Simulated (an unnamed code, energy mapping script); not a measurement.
# Spin model of MnBr2 from collinear orders, part 2 of 2

Wanted: the magnetic order of MnBr2, its couplings and an estimate of its ordering temperature, by PBE+U (4 eV).

PBE with U = 4 eV on Mn d, ortho-atomic projectors; plane waves, U on orthogonalised atomic orbitals unless named otherwise, collinear spin, no spin–orbit coupling.

So far. Step 4 (Parallel start in cell A (6 atoms)): The run ends ferromagnetic.

## 5. Run 2 (compensated +−; cell A, 6 atoms)

This order reverses 4 of the 6 neighbours at 3.88 Å, counted for an average magnetic atom.

Contents of input.yaml:

```yaml
crystal:
  lattice:
    - [-3.874500466, 0.0, 0.0]
    - [0.0, 6.71083166, 0.0]
    - [1.937250233, -1.118471943, -6.603203142]
  atoms:
    - { symbol: Mn, position: [0.0, 0.0, 0.0], spin: 4.5 }
    - { symbol: Mn, position: [0.5, 0.5, 0.0], spin: -4.5 }
    - { symbol: Br, position: [0.88608644, 0.62869548, 0.77217288] }
    - { symbol: Br, position: [0.38608644, 0.12869548, 0.77217288] }
    - { symbol: Br, position: [0.61391356, 0.87130452, 0.22782712] }
    - { symbol: Br, position: [0.11391356, 0.37130452, 0.22782712] }
magnetization:
  spin_polarized: true
kpoints:
  mp_grid: { grid: [5, 3, 5] }
hamiltonian:
  xc: pbe
  hubbard:
    sites:
      - { species: Mn, l: d, u_eff: 4.0 }
      - { site: 0, l: d, u_eff: 4.0, starting_ns: [{ spin: up, occupation_matrix: mn1_major }, { spin: down, occupation_matrix: mn1_minor }] }
      - { site: 1, l: d, u_eff: 4.0, starting_ns: [{ spin: up, occupation_matrix: mn1_minor }, { spin: down, occupation_matrix: mn1_major }] }
    projectors: ortho-atomic
    occupation_matrices:
      mn1_major:
        matrix:
          - [0.999, 0.0, 0.0, 0.0, 0.0]
          - [0.0, 0.998, 0.0, 0.0, 0.001]
          - [0.0, 0.0, 0.998, 0.001, 0.0]
          - [0.0, 0.0, 0.001, 0.998, 0.0]
          - [0.0, 0.001, 0.0, 0.0, 0.998]
      mn1_minor:
        matrix:
          - [0.019, 0.0, 0.0, 0.0, 0.0]
          - [0.0, 0.074, 0.0, 0.0, -0.042]
          - [0.0, 0.0, 0.074, -0.042, 0.0]
          - [0.0, 0.0, -0.042, 0.052, 0.0]
          - [0.0, -0.042, 0.0, 0.0, 0.052]
scf:
  occupations: { method: fermi_dirac, width: 0.05 }
output:
  eigenvalues: true
  write_density: true
  write_potential: true
  elf: true
  volumetric_format: npy
```

On the command line:

```
$ dft run input.yaml --threads 4 --pin off --max-ram 8192MiB --backend cpu --events-out ev --progress --plain --runs-dir out
```

Numbers of over 12 decimals in the logs are rounded to 6 here.

Log:

```text
[...]
Crystal: 6 atoms, lattice volume = 171.691 Å³
Basis set: ecut = 420 eV, 3369 PW (Γ)
Bands: 41, of which v1, the nominal top of the filled ones, is band 29 counted from 1 (28 counted from 0)
Symmetry: 4 space group operations
[...]
k-points: 24 of 75
[...]
Starting moments: Σ|m| = 9 μB on 2 of 6 sites
Starting magnetic order: antiferromagnet; a translation exchanges its spin sublattices: spin-degenerate at every k-point
[...]
the translation (0.5, 0.5, 0) carries every atom to within crystal.symmetry.tolerance of an atom of its element with the starting moment reversed, but both spin channels are solved: the dense FFT box has an odd point count along it
SCF iter   1: F=—  HF=-18946.046258 eV  |F-HF|=—  |Δ(HF+E_count)|=         —  Δρ=2.09e-1 (↑2.09e-1 ↓2.09e-1)  dr2=3.04e2  dr2_m=2.03e1  M=-0.000 μB ∫|m|=3.238 μB  β_m=0.30  ethr=3.10e-3  ⟨swp⟩=8.7  Hψ=9794  notcnv=0  defer=25
[...]
SCF iter  11: F=-18933.900758 eV  HF=-18933.900758 eV  |F-HF|=1.58e-7  |Δ(HF+E_count)|=   3.58e-6  Δρ=1.91e-6 (↑1.91e-6 ↓1.78e-6)  dr2=3.55e-8  dr2_m=2.54e-10  M=0.000 μB ∫|m|=9.790 μB  ethr=1.72e-10  ⟨swp⟩=10.5  Hψ=9362  notcnv=0
SCF 1 converged in 11 iterations: F = -18933.900758 eV  dr2 = 3.55e-8
[...]
SCF converged after 11 iterations
Magnetization: 0.0000 μB (29.0000 up, 29.0000 down)
Absolute magnetization: 9.7905 μB (∫|ρ↑−ρ↓|, with the PAW one-centre terms)
[...]
Per-site moments (μB) at R_I (Å): [(4.550859, 1.112000), (-4.550864, 1.112000), (-0.016336, 1.112000), (0.016339, 1.112000), (0.016339, 1.112000), (-0.016336, 1.112000)]
Free energy (F): -18933.900758 eV
[...]
Internal energy: -18933.900758 eV  (E = F + TS)
E sigma→0 (E₀):  -18933.900758 eV
Fermi energy:    5.393946 eV
[...]
--- Specified on-site occupations, and those of the state reported ---
  electrons in the specified blocks: 10.5240 specified, 10.5274 found
[...]
--- Band table (eV; the first three rows and the last of 48) ---
  k-point 0 ↑: bands = [... 25 lower, 2.8333, 2.8635, 3.3405, 3.3951, 7.1683, 7.3520, 7.8538, 7.9317, ... 8 higher]
  k-point 1 ↑: bands = [... 25 lower, 2.8143, 2.8150, 3.4048, 3.4227, 7.3310, 7.3580, 7.8571, 8.0360, ... 8 higher]
  k-point 2 ↑: bands = [... 25 lower, 2.7848, 2.7857, 3.4656, 3.5189, 7.3138, 7.4574, 7.8625, 8.0556, ... 8 higher]
  k-point 23 ↓: bands = [... 25 lower, 2.1900, 2.2911, 3.1514, 3.3943, 7.4789, 7.6924, 7.9173, 8.0594, ... 8 higher]
Occupation matrices written to <dir>
```

The job ended after 6.8 s (4 threads of Arm Neoverse V2, shared host; peak memory 0.7 GiB).

Spin moment in the sphere by atom:

```
atom  spin moment in the sphere (μB)
 Mn1                            4.55
 Mn2                           -4.55
 Br3                           -0.02
 Br4                            0.02
 Br5                            0.02
 Br6                           -0.02
```

The run ends antiferromagnetic, 0.69 meV a magnetic atom below the parallel order of its cell.

Spin density in the ab plane at fractional z = 0.000, with atoms of Mn within 0.2 Å of it.

Values in e/Å³, 24 rows by 14 columns, each cell a mean:
```
 6.0  3.6  1.1  0.3  0.1  0.0  0.0  0.0  0.0  0.0  0.1  0.4  1.7  4.3
 2.2  1.4  0.5  0.2  0.1  0.0  0.0  0.0  0.0  0.0  0.1  0.2  0.7  1.6
 0.5  0.4  0.2  0.1  0.0  0.0  0.0  0.0  0.0  0.0  0.0  0.1  0.2  0.4
 0.1  0.1  0.1  0.0  0.0  0.0  0.0  0.0  0.0  0.0  0.0  0.0  0.1  0.1
 0.0  0.0  0.0  0.0  0.0  0.0  0.0  0.0  0.0  0.0  0.0  0.0  0.0  0.0
 0.0  0.0  0.0  0.0  0.0  0.0  0.0  0.0  0.0  0.0  0.0  0.0  0.0  0.0
 0.0  0.0  0.0  0.0  0.0  0.0  0.0  0.0  0.0  0.0  0.0  0.0  0.0  0.0
 0.0  0.0  0.0  0.0  0.0 -0.1 -0.1 -0.1 -0.1  0.0  0.0  0.0  0.0  0.0
 0.0  0.0  0.0  0.0 -0.1 -0.2 -0.3 -0.3 -0.2 -0.1 -0.1  0.0  0.0  0.0
 0.0  0.0  0.0 -0.1 -0.2 -0.5 -1.1 -1.4 -0.9 -0.4 -0.1  0.0  0.0  0.0
 0.0  0.0  0.0 -0.1 -0.4 -1.4 -3.6 -4.9 -3.0 -0.9 -0.2 -0.1  0.0  0.0
 0.0  0.0  0.0 -0.1 -0.5 -2.2 -6.0 -8.4 -5.0 -1.4 -0.3 -0.1  0.0  0.0
 0.0  0.0  0.0 -0.1 -0.4 -1.7 -4.3 -6.0 -3.6 -1.1 -0.3 -0.1  0.0  0.0
 0.0  0.0  0.0 -0.1 -0.2 -0.7 -1.6 -2.2 -1.4 -0.5 -0.2 -0.1  0.0  0.0
 0.0  0.0  0.0  0.0 -0.1 -0.2 -0.4 -0.5 -0.4 -0.2 -0.1  0.0  0.0  0.0
 0.0  0.0  0.0  0.0  0.0 -0.1 -0.1 -0.1 -0.1 -0.1  0.0  0.0  0.0  0.0
 0.0  0.0  0.0  0.0  0.0  0.0  0.0  0.0  0.0  0.0  0.0  0.0  0.0  0.0
 0.0  0.0  0.0  0.0  0.0  0.0  0.0  0.0  0.0  0.0  0.0  0.0  0.0  0.0
 0.0  0.0  0.0  0.0  0.0  0.0  0.0  0.0  0.0  0.0  0.0  0.0  0.0  0.0
 0.1  0.1  0.0  0.0  0.0  0.0  0.0  0.0  0.0  0.0  0.0  0.0  0.1  0.1
 0.3  0.2  0.1  0.1  0.0  0.0  0.0  0.0  0.0  0.0  0.0  0.1  0.2  0.3
 1.4  0.9  0.4  0.1  0.0  0.0  0.0  0.0  0.0  0.0  0.1  0.2  0.5  1.1
 4.9  3.0  0.9  0.2  0.1  0.0  0.0  0.0  0.0  0.0  0.1  0.4  1.4  3.6
 8.4  5.0  1.4  0.3  0.1  0.0  0.0  0.0  0.0  0.0  0.1  0.5  2.2  6.0
```
Columns run along a (3.9 Å), rows up along b (6.7 Å). Atoms in or near the plane, at fractional coordinates: Mn at (0.00, 0.00), Mn at (0.50, 0.50).

ELF in the ab plane at fractional z = 0.000, with atoms of Mn within 0.2 Å of it. It is the smooth field of the valence electrons, not physical close to the nuclei.

Ten even steps from '_' (0.09) to '@' (0.88), each cell a mean:
```
@@%%==..______________::**%%
**++::______......____..--**
::..______..::::::..____..::
__________::----::..________
__________..::--::..________
....________..::..________..
::::____________________..::
--::..__________________::--
--::..______......______..::
....______::==++==::____....
________::++%%%%##==..______
________::**@@@@%%++..______
________::**%%@@%%==..______
....____..--****++::______..
::::..____..::::..______..::
--::..__________________::--
--::..__________________..::
::..________......________..
__________..::::::__________
__________::----::..________
....______..::--::..______..
++==::____........______::==
%%##==..______________::++%%
@@%%++..______________::**@@
```
Columns run along a (3.9 Å), rows up along b (6.7 Å). Atoms in or near the plane, at fractional coordinates: Mn at (0.00, 0.00), Mn at (0.50, 0.50).

## 6. From energies to couplings

Each energy difference is a sum of couplings weighted by the pairs that the order reverses. A few near shells are fitted to the differences by least squares. Energies are those extrapolated to zero occupation width, not the free energies F.

The orders side by side; each is measured from the parallel order in the same cell and on the same mesh:

```
         order  atoms  energy (meV a magnetic atom)  moments (μB)  moments kept as typed  opposed neighbours at 3.88 Å
      parallel      6                          0.00          4.56                    yes                             0
compensated +−      6                         -0.69          4.55                    yes                             4
```

Fitted to E = −Σ J e·e over ordered pairs of unit vectors (J > 0 favours parallel moments):

```
 pair  distance (Å)  neighbours  J (meV)
Mn–Mn          3.88           6  -0.0861
```

These orders cannot tell some unfitted shells from fitted ones: the value at 3.88 Å holds J(3.88) + J(6.71); other unfitted shells add to the values wholly or in part. No temperature is drawn.

Limits of this fit: one energy difference fixes this value, which holds the part of every shell that the order reverses.

## 7. Outcome

* lowest order tried: compensated +−
* largest fitted value (a combination of shells), Mn–Mn at 3.88 Å: -0.0861 meV

In words: Of the orders tried, MnBr2 prefers the order “compensated +−” under PBE+U (4 eV), with 4 of 6 neighbours at 3.88 Å opposed. The margin is only 0.69 meV a magnetic atom, within reach of the numerical errors of such runs. How the layers stack magnetically is not fixed by these couplings. Orders that were not tried, spirals among them, may lie lower. The largest fitted value is -0.086 meV, at 3.88 Å. It is a combination of shells that these orders cannot split, so neither its size nor its sign can be laid on that pair alone. The orders also reverse pairs at 6.71 and 6.97 Å, which are not fitted, so the fitted values hold their part too. No fitted order reverses the pairs at 7.75 Å, so their coupling is unknown and is set to zero in the model. 1 energy difference fixes 1 coupling with none to spare, so the fit tests nothing. In the fitted orders moments change by up to 0.2 % against the parallel run of the same cell, so their size stays put. With a near shell that the orders cannot separate, no temperature is given.

[Logs and program files are shortened in this print: banners, set-up blocks, solver, clock and traceback lines can be left out without a mark of their own.]

[Logs are printed without paths, hosts, clocks, repeated set-up lines and the standing remarks that a program may print on its own settings, such as how far it seeks lower states.]

[Hosts, paths, dates, database ids (printed as entryN), source tags and the programs' standing remarks are cut or masked in the printed files.]

[Where a cell is said to come from a database of computed structures, the database is the Materials Project.]
